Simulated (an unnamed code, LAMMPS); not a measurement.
# Al2O3 with crystalline order left by the classical run (155 atoms), the geometry as built

155 atoms (62 Al, 93 O) placed at random at 3.18 g/cm³, melted at 5000 K for 10 ps at fixed volume with the Morse and Coulomb pair potential with partial charges (Pedone, Malavasi, Menziani, Cormack and Segre, J. Phys. Chem. B 110, 11780 (2006)). Quenched from 5000 K to 300 K at 20 K/ps and fixed volume, held 5 ps, then minimised at fixed cell.

This is the geometry as built. Method: Kohn-Sham DFT, PBE, PAW (set soft_2), plane waves (unnamed code); cutoff 420 eV, Γ point, fixed occupations; density 3.18 g/cm³.

Cell vectors (Å):

```
11.819 0.000 0.000
0.000 11.819 0.000
0.000 0.000 11.819
```

Positions (Å):

```
1 Al 6.388 5.055 3.796
2 Al 4.682 8.252 0.986
3 Al 4.773 3.572 5.691
4 Al 5.832 5.457 0.037
5 Al 4.697 6.612 5.919
6 Al 7.082 10.036 1.897
7 Al 6.452 8.251 7.835
8 Al 9.081 9.646 6.647
9 Al 6.294 2.101 0.080
10 Al 4.636 9.769 6.058
11 Al 10.445 8.112 8.975
12 Al 8.884 3.632 0.724
13 Al 1.895 11.159 2.892
14 Al 1.340 9.539 9.861
15 Al 4.635 5.367 8.892
16 Al 5.955 2.426 7.953
17 Al 10.948 0.560 5.520
18 Al 1.819 10.148 5.918
19 Al 2.777 5.277 3.960
20 Al 1.812 2.405 2.996
21 Al 9.417 2.151 7.831
22 Al 10.977 0.511 10.447
23 Al 4.544 0.801 1.946
24 Al 7.857 6.343 1.822
25 Al 10.779 4.072 2.250
26 Al 6.400 11.023 7.832
27 Al 0.160 6.875 3.091
28 Al 3.337 10.752 11.710
29 Al 1.488 6.582 9.867
30 Al 7.468 2.122 2.940
31 Al 7.660 6.737 9.944
32 Al 1.638 5.248 6.878
33 Al 6.226 9.713 10.667
34 Al 1.694 8.275 0.783
35 Al 3.020 8.256 3.686
36 Al 10.423 5.110 8.787
37 Al 7.632 3.811 9.764
38 Al 4.475 3.808 2.016
39 Al 3.042 2.583 7.884
40 Al 7.334 1.092 5.906
41 Al 1.660 5.301 1.046
42 Al 3.030 7.867 7.925
43 Al 8.987 3.667 4.983
44 Al 9.030 11.118 3.815
45 Al 8.972 11.541 0.282
46 Al 4.423 1.130 10.043
47 Al 10.999 0.952 2.124
48 Al 7.760 0.723 9.848
49 Al 5.871 11.304 4.066
50 Al 7.400 5.280 6.957
51 Al 11.088 9.738 1.944
52 Al 11.603 10.961 7.935
53 Al 9.213 8.163 3.821
54 Al 6.092 8.251 3.940
55 Al 8.940 8.522 0.102
56 Al 2.927 11.580 8.178
57 Al 0.305 2.284 7.913
58 Al 0.115 3.690 5.052
59 Al 10.185 6.473 5.959
60 Al 3.192 3.863 10.907
61 Al 0.051 3.622 10.908
62 Al 3.309 0.917 5.114
63 O 1.606 3.666 7.655
64 O 8.853 5.137 9.666
65 O 9.167 7.898 10.227
66 O 7.507 9.659 3.791
67 O 9.208 8.162 5.694
68 O 6.044 2.365 6.132
69 O 8.681 2.283 9.433
70 O 0.131 5.225 5.931
71 O 8.871 2.247 6.088
72 O 6.081 2.168 9.811
73 O 8.887 5.154 5.973
74 O 10.568 3.525 7.962
75 O 4.997 9.825 7.773
76 O 6.061 5.273 9.963
77 O 9.233 11.131 5.688
78 O 4.486 6.749 7.772
79 O 8.833 7.854 1.883
80 O 2.987 5.052 2.166
81 O 1.864 9.686 11.610
82 O 0.202 5.373 2.099
83 O 5.965 5.259 5.814
84 O 5.904 11.292 2.226
85 O 0.249 11.058 6.057
86 O 3.114 11.410 1.609
87 O 1.622 3.802 4.103
88 O 3.207 11.281 6.150
89 O 10.589 6.902 4.090
90 O 11.772 2.160 5.845
91 O 10.152 9.622 3.443
92 O 1.805 1.145 7.931
93 O 4.429 7.115 4.157
94 O 10.559 0.663 0.421
95 O 3.305 11.455 10.008
96 O 7.344 6.691 7.940
97 O 8.624 11.216 2.008
98 O 5.988 8.515 2.104
99 O 7.475 6.520 0.022
100 O 0.301 11.166 2.182
101 O 6.040 2.272 1.905
102 O 4.781 1.019 11.799
103 O 6.458 11.170 9.685
104 O 7.530 9.697 0.138
105 O 2.690 8.281 9.531
106 O 4.868 9.728 4.314
107 O 4.773 6.779 0.223
108 O 0.326 8.273 1.939
109 O 0.136 11.047 9.718
110 O 4.555 3.812 7.847
111 O 11.754 2.123 9.977
112 O 3.174 5.277 9.858
113 O 3.083 8.614 6.273
114 O 7.523 3.651 4.004
115 O 3.339 2.383 2.153
116 O 10.397 0.604 3.805
117 O 6.111 11.309 5.938
118 O 4.756 9.672 11.688
119 O 0.178 8.128 9.746
120 O 10.472 3.821 4.048
121 O 7.448 0.785 4.125
122 O 3.433 2.408 5.967
123 O 0.023 5.133 9.864
124 O 7.573 0.888 11.685
125 O 9.285 11.653 10.224
126 O 0.192 2.402 2.297
127 O 10.575 3.718 0.265
128 O 3.306 2.531 9.837
129 O 2.061 9.803 4.082
130 O 1.606 6.716 0.003
131 O 3.149 5.408 5.772
132 O 1.633 3.948 11.744
133 O 10.390 6.639 7.838
134 O 5.849 8.103 6.017
135 O 4.488 1.006 8.162
136 O 7.599 9.653 7.564
137 O 10.724 0.810 7.772
138 O 4.615 3.954 0.164
139 O 10.440 9.554 7.856
140 O 7.456 3.580 11.594
141 O 6.201 5.142 1.958
142 O 3.122 8.378 1.879
143 O 4.718 4.124 3.921
144 O 6.478 8.276 9.706
145 O 7.364 0.807 7.774
146 O 7.229 3.836 7.972
147 O 1.788 6.863 3.806
148 O 8.903 2.412 1.997
149 O 1.693 10.175 7.970
150 O 7.246 6.705 3.700
151 O 4.568 0.692 3.953
152 O 10.177 9.700 0.474
153 O 9.058 5.026 1.847
154 O 1.954 0.843 3.903
155 O 1.750 6.578 7.930
```

**Question.** What force acts on each atom, and what charge does it carry?

Columns: atom, q, fx, fy, fz (forces in eV/Å, q the Löwdin charge in e).

```
1 1.30 -0.260 0.393 -0.124
2 1.36 0.296 -0.288 0.282
3 1.31 0.120 0.135 0.647
4 1.29 0.340 0.247 0.256
5 1.27 -0.206 0.517 -0.056
6 1.31 0.381 -0.402 0.737
7 1.30 -0.489 0.563 -0.322
8 1.38 0.100 0.032 -0.094
9 1.30 0.110 -0.086 -0.631
10 1.28 0.442 -0.177 -0.027
11 1.39 -0.177 0.052 -0.260
12 1.37 -0.045 0.328 0.282
13 1.37 0.286 0.115 0.231
14 1.31 -0.134 -0.236 -0.948
15 1.37 -0.061 -0.677 -0.085
16 1.27 -0.092 -0.066 0.044
17 1.33 -0.410 -0.023 0.272
18 1.34 0.076 -0.428 0.329
19 1.32 0.156 0.079 -0.036
20 1.36 0.106 -0.038 0.163
21 1.33 -0.278 0.235 0.094
22 1.38 -0.541 0.567 0.436
23 1.29 0.137 -0.014 0.437
24 1.30 -0.536 -0.049 -0.110
25 1.33 -0.483 -0.125 -0.515
26 1.30 -0.148 -0.096 -0.598
27 1.39 0.571 0.164 -0.348
28 1.39 0.082 0.470 -0.017
29 1.31 0.224 0.241 -0.491
30 1.39 0.136 0.514 0.055
31 1.28 -0.149 -0.301 -0.032
32 1.36 0.337 -0.363 -0.507
33 1.41 0.319 -0.010 -0.021
34 1.39 0.119 -0.286 0.778
35 1.34 0.293 -0.073 0.376
36 1.34 -0.442 -0.528 0.233
37 1.28 -0.097 -0.298 -0.450
38 1.29 0.115 0.396 0.181
39 1.28 0.617 -0.429 0.254
40 1.30 -0.440 -0.201 0.605
41 1.38 0.029 0.123 0.531
42 1.34 -0.094 -0.302 -0.766
43 1.39 -0.102 -0.101 0.217
44 1.27 -0.075 -0.575 -0.260
45 1.30 -0.047 -0.076 -0.439
46 1.30 0.192 0.416 -0.298
47 1.36 0.121 -0.428 0.215
48 1.29 -0.257 0.517 0.169
49 1.28 0.127 -0.553 0.256
50 1.37 -0.278 -0.466 0.221
51 1.36 -0.405 -0.273 0.417
52 1.33 0.597 0.042 -0.459
53 1.30 -0.476 0.208 -0.572
54 1.26 -0.255 0.291 0.301
55 1.37 -0.068 -0.494 0.793
56 1.30 0.340 0.384 -0.293
57 1.28 -0.024 0.133 -0.165
58 1.35 0.177 0.008 -0.015
59 1.35 0.331 0.496 -0.180
60 1.38 0.423 -0.045 -0.296
61 1.38 -0.139 0.186 -0.359
62 1.39 0.122 -0.042 -0.326
63 -0.83 -0.332 -0.398 0.286
64 -0.82 -0.242 0.711 0.198
65 -0.82 -0.111 -0.208 -0.121
66 -0.77 0.235 -0.098 -0.136
67 -0.83 0.348 -1.139 -0.258
68 -0.84 0.174 0.068 -0.210
69 -0.83 -0.182 0.056 0.340
70 -0.83 -0.824 0.834 0.052
71 -0.81 -0.166 -0.487 -0.196
72 -0.79 0.340 -0.156 0.449
73 -0.84 0.394 0.418 -0.139
74 -0.83 0.587 -0.263 -0.258
75 -0.82 0.079 -0.184 1.115
76 -0.79 0.970 0.023 0.481
77 -0.81 0.426 0.934 -0.330
78 -0.81 0.175 0.462 -0.072
79 -0.81 0.145 -0.011 0.126
80 -0.83 0.788 -0.265 0.155
81 -0.84 -0.199 0.627 -0.419
82 -0.84 -0.094 0.058 -0.030
83 -0.79 -0.179 -0.412 -0.624
84 -0.84 -0.678 0.777 0.027
85 -0.82 0.009 -0.330 0.367
86 -0.82 0.235 0.069 -0.693
87 -0.83 0.298 0.182 0.032
88 -0.80 0.250 -0.305 0.731
89 -0.82 -0.937 -0.203 1.081
90 -0.83 0.053 -0.702 0.784
91 -0.85 0.239 0.410 0.388
92 -0.83 -0.165 0.563 -0.001
93 -0.80 -0.274 0.030 -0.271
94 -0.83 0.230 0.019 -0.101
95 -0.82 -0.215 -0.217 0.424
96 -0.83 0.307 0.618 0.890
97 -0.82 -0.487 0.027 0.400
98 -0.84 0.457 0.338 0.473
99 -0.82 0.010 -0.097 -0.535
100 -0.84 -0.365 0.521 -0.340
101 -0.80 -1.305 0.059 -0.080
102 -0.82 -0.104 -0.173 0.943
103 -0.82 -0.009 0.327 -0.298
104 -0.82 -0.010 0.257 -0.443
105 -0.84 -0.565 0.028 1.432
106 -0.81 -0.255 -0.483 -0.936
107 -0.89 -0.779 -0.237 -0.608
108 -0.84 -0.052 -0.018 0.042
109 -0.83 0.551 -0.601 0.155
110 -0.79 0.033 -0.239 -0.628
111 -0.82 0.181 -0.455 -0.445
112 -0.83 -0.960 0.823 0.224
113 -0.80 -0.560 0.591 -0.416
114 -0.83 -0.152 -0.331 -0.057
115 -0.83 0.896 -0.433 -0.507
116 -0.83 -0.358 -0.071 -0.217
117 -0.81 0.272 0.415 -0.007
118 -0.85 -0.152 0.175 -0.093
119 -0.84 0.784 -0.389 0.527
120 -0.84 0.050 0.230 -0.374
121 -0.80 0.248 -0.631 -0.223
122 -0.84 -0.458 0.558 0.539
123 -0.82 0.729 0.439 0.289
124 -0.84 0.237 -0.389 -0.070
125 -0.84 0.592 -0.450 0.140
126 -0.83 -0.545 0.595 -0.379
127 -0.83 0.416 -0.042 0.908
128 -0.84 -0.433 -0.452 -0.481
129 -0.82 -0.166 -0.263 0.266
130 -0.83 -0.102 -0.071 -1.044
131 -0.80 0.277 -0.117 -0.045
132 -0.85 -0.495 -0.426 0.142
133 -0.82 0.081 0.415 -0.415
134 -0.79 -0.105 -0.241 -0.080
135 -0.78 -0.343 -0.093 0.070
136 -0.85 -0.045 -0.078 0.266
137 -0.79 0.196 0.155 -0.322
138 -0.81 0.657 -0.101 0.499
139 -0.84 -0.157 -0.146 0.065
140 -0.81 -1.285 0.142 -0.647
141 -0.81 -0.230 -0.384 -0.167
142 -0.84 -0.224 0.289 -0.058
143 -0.79 -0.044 0.310 -0.269
144 -0.83 0.176 -0.811 -0.570
145 -0.79 0.003 0.150 0.185
146 -0.83 -0.260 -0.308 -0.057
147 -0.84 0.212 0.119 0.287
148 -0.83 1.069 -0.562 0.049
149 -0.79 -0.466 0.195 -0.001
150 -0.79 0.388 0.198 -0.052
151 -0.85 0.300 0.247 -1.136
152 -0.85 0.062 0.658 -0.923
153 -0.84 0.977 -0.504 0.195
154 -0.84 -0.377 -0.125 0.139
155 -0.85 -0.303 0.676 0.913
```

The quench rate of 20 K/ps is many orders above laboratory rates, so the cell is likely richer in defects and strain than a real sample. The network of bonds at the start is that of the classical potential that made the cell, and needn't be the one that DFT or experiment would give. Only the Γ point is sampled, in a cell whose shortest periodic width is 12 Å. The Löwdin charges lack the electrons that the projection spills, 0.039 e an atom on average.

The r.m.s. force component is 0.409 eV/Å; the longest force, 1.54 eV/Å, acts on O105.

Measured cost: 54 s on 4 threads of Arm Neoverse V1, shared host (unnamed code, SCF and DOS, PBE, Al2O3, 155 atoms, k-mesh 1×1×1, cutoff 420 eV).

[Logs are printed without paths, hosts, clocks, repeated set-up lines and the standing remarks that a program may print on its own settings, such as how far it seeks lower states.]

[Hosts, paths, dates, database ids (printed as entryN), source tags and the programs' standing remarks are cut or masked in the printed files.]
